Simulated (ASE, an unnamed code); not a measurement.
# Settings and their price: fluorite-type LuH2, an end member of the LuH2–ScH2 series (96 atoms)

The cell holds 96 atoms: 32 Lu and 64 H. Cell: a = 10.066 Å, b = 10.066 Å, c = 10.066 Å, α = 90.0°, β = 90.0°, γ = 90.0°. It derives from LuH2 (fluorite-type), repeated 2×2×2. Fluorite-type LuH2, 2 x 2 x 2 conventional cells, 0 of 32 Lu sites given to Sc at random (x = 0.000), lattice by Vegard's rule (a = 5.033 Å); not relaxed, displaced by a Gaussian of 0.02 Å.

Geometry: as in the input.

Reference run: Kohn-Sham DFT, PBE, PAW (set soft_2), plane waves (unnamed code), cutoff 420 eV, Γ point, gaussian smearing of 0.05 eV.

- r.m.s. force component: 0.1116 eV/Å
- pressure: 0.3971 GPa
- spacing of highest filled and lowest empty level: 0.0052 eV
- SCF cycles: 11
- time: 25 s on 8 threads of Arm Neoverse V2, shared host

Q: Estimate how much each variant changes the results, and its time and memory.
- functional LDA
- k-mesh 2×2×2
- dispersion D3(BJ)
- norm-conserving potentials (1361 eV)
- functional revPBE
- cutoff 200 eV
- support functions medium
- cutoff 600 eV
- hamiltonian.pseudopotentials.kind = "paw" and hamiltonian.pseudopotentials.source = "dft"

Each row is set against the plane-wave reference (Kohn-Sham DFT, PBE, PAW (set soft_2), plane waves; r.m.s. force component 0.112 eV/Å). Energies are set beside the reference only for runs with its functional, potentials and electron count. The program adds a Pulay correction for the finite basis to its stress, so pressure follows the cutoff otherwise than in a code without one. Times are for 8 threads of Arm Neoverse V2, shared host. The reference's time includes grids, which some other runs skip.

```
                                                                                         run  Δ force, r.m.s. (meV/Å)  share of r.m.s. force (%)  Δ energy (meV/atom)  Δ pressure (GPa)  cycles     time  host memory (GiB)
                                                                                   reference                        -                          -                    -                 -      11     25 s                1.7
                                                                              functional LDA                     9.08                       8.14                    -             -6.02      11     20 s                1.6
                                                                                k-mesh 2×2×2                     58.5                       52.4                -66.0             -1.11      10  2.9 min                 11
                                                                           dispersion D3(BJ)                    0.267                      0.239                    -             -2.98      11     21 s                1.7
                                                        norm-conserving potentials (1361 eV)                    0.765                      0.685                    -            -0.141      11     69 s                6.8
                                                                           functional revPBE                     2.14                       1.92                    -              1.76      11     19 s                1.7
                                                                               cutoff 200 eV                     21.4                       19.2                 2606              1.97      10    6.4 s               0.87
                                                                    support functions medium                    0.747                      0.669                -1.81             -0.02      26  2.5 min                2.5
                                                                               cutoff 600 eV                    0.452                      0.405                -1.57           -0.0224      12     30 s                2.6
hamiltonian.pseudopotentials.kind = "paw" and hamiltonian.pseudopotentials.source = "dft"                    0.204                      0.183                    -            0.0388      12     43 s                3.7
```

Among the changes of functional, dispersion, potentials or spin set against this reference that can be judged, functional LDA moves the forces most, by 9.1 meV/Å r.m.s. (8.1 %). Left aside here: hamiltonian.pseudopotentials.kind = "paw" and hamiltonian.pseudopotentials.source = "dft" (0.20 meV/Å). Among numerical settings the force difference runs from 0.45 meV/Å (cutoff 600 eV) to 59 meV/Å (k-mesh 2×2×2). The tighter setting k-mesh 2×2×2 moves forces by 52 %, so the reference isn't converged in that respect. At 96 atoms the run with support functions medium takes roughly 5.9 times the time of plane waves (whose run also made extra analyses, so the like-for-like ratio is larger), in 26 SCF cycles against 11. Differences between support functions and plane waves include what basis error the plane-wave run still has. 

[Logs are printed without paths, hosts, clocks, repeated set-up lines and the standing remarks that a program may print on its own settings, such as how far it seeks lower states.]

[Hosts, paths, dates, database ids (printed as entryN), source tags and the programs' standing remarks are cut or masked in the printed files.]
